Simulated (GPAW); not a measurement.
# SrVO3: optical spectrum from first principles, part 2 of 2

Aim: the dielectric function of SrVO3, and the optical constants that follow from it.

GPAW 26.7.0; DFT, PBE, plane-wave PAW (GPAW data sets), scalar-relativistic, RPA, optical limit.

So far. Step 2 (Ground state): There are states at the Fermi level within the smearing, so the occupations stay smeared and the carriers get a Drude term.

**4. Dielectric function, RPA**

Local fields let the induced charge screen the field inside the cell, which as a rule lowers ε, most along directions where the density is uneven.

This step: DFT, PBE, plane-wave PAW (GPAW data sets), scalar-relativistic, RPA, optical limit (GPAW 26.7.0).

df.py

```python
from gpaw.response.df import DielectricFunction

df = DielectricFunction('full.gpw', frequencies={'type': 'nonlinear', 'domega0': 0.03, 'omega2': 8},
                        ecut=80,
                        eta=0.1,
                        nbands=42,
                        rate=0.03,
                        txt='df.txt')
for direction in ['x']:
    df.get_dielectric_function(xc='RPA', direction=direction, filename=f'df_{direction}.csv')
```

Started as:

```bash
> OMP_NUM_THREADS=1 python df.py
```

Numbers of over 12 decimals in the logs are rounded to 6 here.

Output:

```text
Using integrator: PointIntegrator
NonLinearFrequencyDescriptor(from 0.000 to 89.005 eV, 530 points)
Nonperiodic BCs:  [False False False]
Using integrator: PointIntegrator
NonLinearFrequencyDescriptor(from 0.000 to 89.005 eV, 530 points)
Nonperiodic BCs:  [False False False]
Using integrator: PointIntegrator

Calculating chi0 body with:
    Ground state adapter containing:
    Number of spins: 2
    Number of kpoints: 1000
    Number of irreducible kpoints: 56
    Number of completely occupied states: 20
    Number of partially occupied states: 23

    Linear response parametrization:
    q_c: [0.0, 0.0, 0.0]
    Number of frequency points: 530
    Planewave cutoff: 80.0
    Number of bands: 42
    Number of planewaves: 81
    Broadening (eta): 0.1

Integrating chi0 body.

Symmetries of q_c:
    Direct symmetries (Uq -> q): 48
    Indirect symmetries (TUq -> q): 0
In total 48 allowed symmetries.

56 groups of equivalent kpoints. 94.400000% reduction.

Integral kind: spectral function

Calculating chi0 optical extensions with:
    Ground state adapter containing:
    Number of spins: 2
    Number of kpoints: 1000
    Number of irreducible kpoints: 56
    Number of completely occupied states: 20
    Number of partially occupied states: 23

    Linear response parametrization:
    Number of frequency points: 530
    Planewave cutoff: 80.0
    Number of bands: 42
    Number of planewaves: 81
    Broadening (eta): 0.1
Integrating chi0 head and wings.

Symmetries of q_c:
    Direct symmetries (Uq -> q): 48
    Indirect symmetries (TUq -> q): 0
In total 48 allowed symmetries.

56 groups of equivalent kpoints. 94.400000% reduction.

Integral kind: spectral function wings

Calculating drude chi0 with:
    Number of frequency points:530
    Plasma frequency decay rate: 0.03 eV

    Ground state adapter containing:
    Number of spins: 2
    Number of kpoints: 1000
    Number of irreducible kpoints: 56
    Number of completely occupied states: 20
    Number of partially occupied states: 23

Symmetries of q_c:
    Direct symmetries (Uq -> q): 48
    Indirect symmetries (TUq -> q): 0
In total 48 allowed symmetries.

56 groups of equivalent kpoints. 94.400000% reduction.

Integral kind: intraband
Plasma frequency:
[[2.28+0.j 0.  +0.j 0.  +0.j]
 [0.  +0.j 2.28+0.j 0.  +0.j]
 [0.  +0.j 0.  +0.j 2.28+0.j]]
```

Wall time 20 s (1 thread of Arm Neoverse V2, shared host); peak memory 0.43 GiB.

This step gave:

| Quantity | Value |
| --- | --- |
| centre of weight of the strongest loss peak in the window | 1.035 eV |

Some rows of df_x.csv (energy; Re and Im without local fields; Re and Im with them):

```text
0.000000, 5801.065510, 0.000000, 5800.907381, 0.000000
0.460735, -20.011462, 5.160077, -20.176698, 5.164119
0.943989, -0.884058, 0.704363, -1.054935, 0.705200
1.451455, 3.101721, 0.266166, 2.923841, 0.264721
1.984998, 4.912946, 0.357330, 4.719476, 0.351322
2.546682, 6.361432, 0.458629, 6.129440, 0.443551
3.138794, 9.366991, 4.056774, 9.041067, 3.805034
3.763875, 3.353511, 6.189940, 3.431133, 6.149244
4.424758, 2.168689, 4.117984, 2.082982, 4.170268
5.124608, 2.798020, 2.710475, 2.661017, 2.734164
5.866977, 3.391225, 2.511900, 3.258111, 2.532616
6.655862, 3.578233, 3.535891, 3.402897, 3.608790
7.495775, 2.170296, 3.227562, 1.810580, 3.263594
8.391833, 2.758489, 3.674548, 2.408522, 3.458369
9.349861, 1.019466, 3.272623, 0.815592, 3.054267
10.376517, 0.001154, 2.748541, -0.046230, 2.631965
11.479449, 1.143030, 2.624231, 1.106872, 2.054787
12.667487, 0.013559, 1.774727, 0.175716, 1.877663
13.950874, 0.547085, 0.732820, 0.368325, 0.793554
```

Sum at mesh points, not converged in k. The Im ε, E ∥ x by photon energy; read off at these points:

```tsv
photon energy (eV)	Im ε, E ∥ x
0.500	4.32
0.750	1.23
1.000	0.598
1.250	0.328
1.500	0.260
1.750	0.270
2.000	0.368
2.250	0.441
2.500	0.426
2.750	0.783
3.000	1.95
3.250	5.09
3.500	6.55
3.636	7.03
3.750	6.28
4.000	5.82
4.250	4.78
4.500	3.99
4.750	3.29
5.000	2.58
5.250	3.00
5.500	2.49
5.750	2.34
6.000	2.91
6.250	2.82
6.500	2.82
6.750	3.72
6.875	4.24
7.000	4.05
7.250	3.75
7.500	3.26
7.750	3.29
8.000	2.84
8.250	3.12
8.500	3.87
8.578	4.07
8.750	3.93
9.000	3.75
9.250	3.07
9.500	2.94
9.750	2.81
10.000	3.34
10.250	2.96
10.500	2.28
10.750	2.08
11.000	1.86
11.250	1.71
11.500	2.10
11.750	2.54
11.866	2.60
12.000	2.44
12.250	2.07
12.500	1.75
12.750	1.86
13.000	1.54
13.250	0.970
13.500	0.882
13.750	1.01
14.000	0.752
14.250	0.583
14.500	0.612
14.750	0.777
```

Values under 1 per cm are given as 1; sum at mesh points, not converged in k. The absorption coefficient, E ∥ x by photon energy:

```tsv
photon energy (eV)	absorption coefficient, E ∥ x (1/cm)
0.5	2.1e5
1.0	72461
1.5	11176
2.0	17087
2.5	22101
3.0	1.0e5
3.5	4.2e5
4.0	5.3e5
4.5	5.1e5
5.0	3.8e5
5.5	4.1e5
6.0	4.6e5
6.5	4.6e5
7.0	7.6e5
7.5	7.4e5
8.0	7.0e5
8.5	9.1e5
9.0	1.1e6
9.5	1.0e6
10.0	1.2e6
10.5	1.1e6
11.0	9.4e5
11.5	9.3e5
12.0	1.3e6
12.5	1.1e6
13.0	1.2e6
13.5	7.3e5
14.0	6.7e5
14.5	4.3e5
```

The reflectivity at normal incidence, E ∥ x has structure finer than the step of the table below, so its rows give means over 0.5 eV, whole bins alone (the curve runs from 0.305 to 15.0 eV). Peaks (eV: height): 3.59: 29.7, 6.93: 21.0, 9.09: 22.7, 10.17: 23.5, 12.18: 20.7, 13.17: 22.5.

Sum at mesh points, not converged in k. Table of reflectivity at normal incidence, E ∥ x by photon energy; means over each step:

photon energy (eV), reflectivity at normal incidence, E ∥ x (%) and a bar:
```
      1.0       36.5 ##############################
      1.5        7.5 ####
      2.0       13.6 ##########
      2.5       17.8 #############
      3.0       24.7 ####################
      3.5       28.8 #######################
      4.0       25.8 #####################
      4.5       20.7 ################
      5.0       14.8 ###########
      5.5       13.6 ##########
      6.0       15.0 ###########
      6.5       16.6 ############
      7.0       20.4 ################
      7.5       17.8 ##############
      8.0       15.8 ############
      8.5       19.4 ###############
      9.0       21.6 #################
      9.5       18.7 ##############
     10.0       20.4 ################
     10.5       20.5 ################
     11.0       14.4 ###########
     11.5       12.7 #########
     12.0       19.1 ###############
     12.5       18.1 ##############
     13.0       20.9 ################
     13.5       11.3 ########
     14.0        7.4 ####
     14.5        2.5
```

The loss function −Im 1/ε at q → 0, E ∥ x has structure finer than the step of the table below, so its rows give means over 0.5 eV, whole bins alone (the curve runs from 0.305 to 15.0 eV). Peaks (eV: height): 1.04: 1.78, 13.34: 1.21.

Sum at mesh points, not converged in k. The loss function −Im 1/ε at q → 0, E ∥ x by energy loss; means over each step:

energy loss (eV), loss function −Im 1/ε at q → 0, E ∥ x and a bar:
```
      1.0       0.51 ###############
      1.5       0.03 #
      2.0       0.02 
      2.5       0.01 
      3.0       0.03 #
      3.5       0.08 ##
      4.0       0.14 ####
      4.5       0.20 ######
      5.0       0.21 ######
      5.5       0.20 ######
      6.0       0.16 ####
      6.5       0.15 ####
      7.0       0.18 #####
      7.5       0.23 #######
      8.0       0.23 #######
      8.5       0.20 ######
      9.0       0.26 ########
      9.5       0.31 #########
     10.0       0.30 #########
     10.5       0.42 #############
     11.0       0.50 ###############
     11.5       0.39 ############
     12.0       0.41 ############
     12.5       0.54 ################
     13.0       0.68 #####################
     13.5       0.98 ##############################
     14.0       0.94 #############################
     14.5       0.49 ###############
```

The Im ε, E ∥ x has structure finer than the step of the table below, so its rows give means over 0.5 eV, whole bins alone (the curve runs from 0.305 to 15.0 eV). Peaks (eV: height): without local fields 3.59: 7.23, 6.87: 4.15, 8.58: 4.33, 11.71: 2.93; with local fields 3.64: 7.03, 6.87: 4.24, 8.58: 4.07, 11.87: 2.60.

Sum at mesh points, not converged in k. Im ε, E ∥ x against photon energy; means over each step:

```tsv
photon energy (eV)	without local fields	with local fields
1.0	0.655	0.655
1.5	0.270	0.269
2.0	0.373	0.367
2.5	0.506	0.490
3.0	2.60	2.45
3.5	6.58	6.31
4.0	5.51	5.52
4.5	3.93	3.99
5.0	2.78	2.81
5.5	2.52	2.55
6.0	2.71	2.75
6.5	3.04	3.10
7.0	3.93	4.02
7.5	3.34	3.36
8.0	3.10	2.98
8.5	3.95	3.72
9.0	3.84	3.62
9.5	3.20	2.97
10.0	3.43	3.14
10.5	2.52	2.39
11.0	2.10	1.87
11.5	2.58	2.10
12.0	2.49	2.42
12.5	1.77	1.86
13.0	1.28	1.50
13.5	0.861	0.920
14.0	0.717	0.772
14.5	0.628	0.640
```

From ε follow the optical constants at some laser and lamp lines:

```tsv
wavelength (nm)	n	k	R (%)	1/α
1550	0.27	1.904	79.0	65 nm
1064	1.12	0.173	1.0	489 nm
800	1.82	0.069	8.6	922 nm
532	2.33	0.095	16.0	445 nm
405	3.00	0.423	25.8	76 nm
308	2.20	1.337	26.8	18 nm
193	1.92	0.709	15.0	22 nm
```

In reflection the computed colour is faintly blue: x = 0.282, y = 0.293, luminous reflectivity 15 %.

**5. Results**

| Quantity | Value |
| --- | --- |
| centre of weight of the strongest loss peak in the window, first axis | 1.04 eV |

At this level (PBE, RPA) SrVO3 is a metal. The mesh is too coarse to trust the carriers' weight, the reflectivity or the colour to better than tens of per cent. In reflection the computed colour is faintly blue: x = 0.282, y = 0.293, luminous reflectivity 15 %. The carriers' damping of 0.03 eV is typed, not computed; it shapes the response at the lowest energies. The magnetic state comes from one start and need not be the lowest. In this version of GPAW the matrix elements of the optical limit are incomplete, which can lower ε − 1 by up to a tenth where first-row anions or d states rule, and shift it by more in d metals. GPAW's carrier term has the form −ωp²/(ω + i·rate)², which damps like twice the rate and fails at low energy, so the curves leave the lowest energies out. The sum runs over mesh points 0.16 Å⁻¹ apart with no interpolation, so peaks are partly noise of the mesh, and the Drude plasma energy, a sum over the Fermi surface, isn't converged.

[Machine, clock and banner lines and Python warnings are left out of the logs.]

[Logs are printed without paths, hosts, clocks, repeated set-up lines and the standing remarks that a program may print on its own settings, such as how far it seeks lower states.]

[Hosts, paths, dates, database ids (printed as entryN), source tags and the programs' standing remarks are cut or masked in the printed files.]
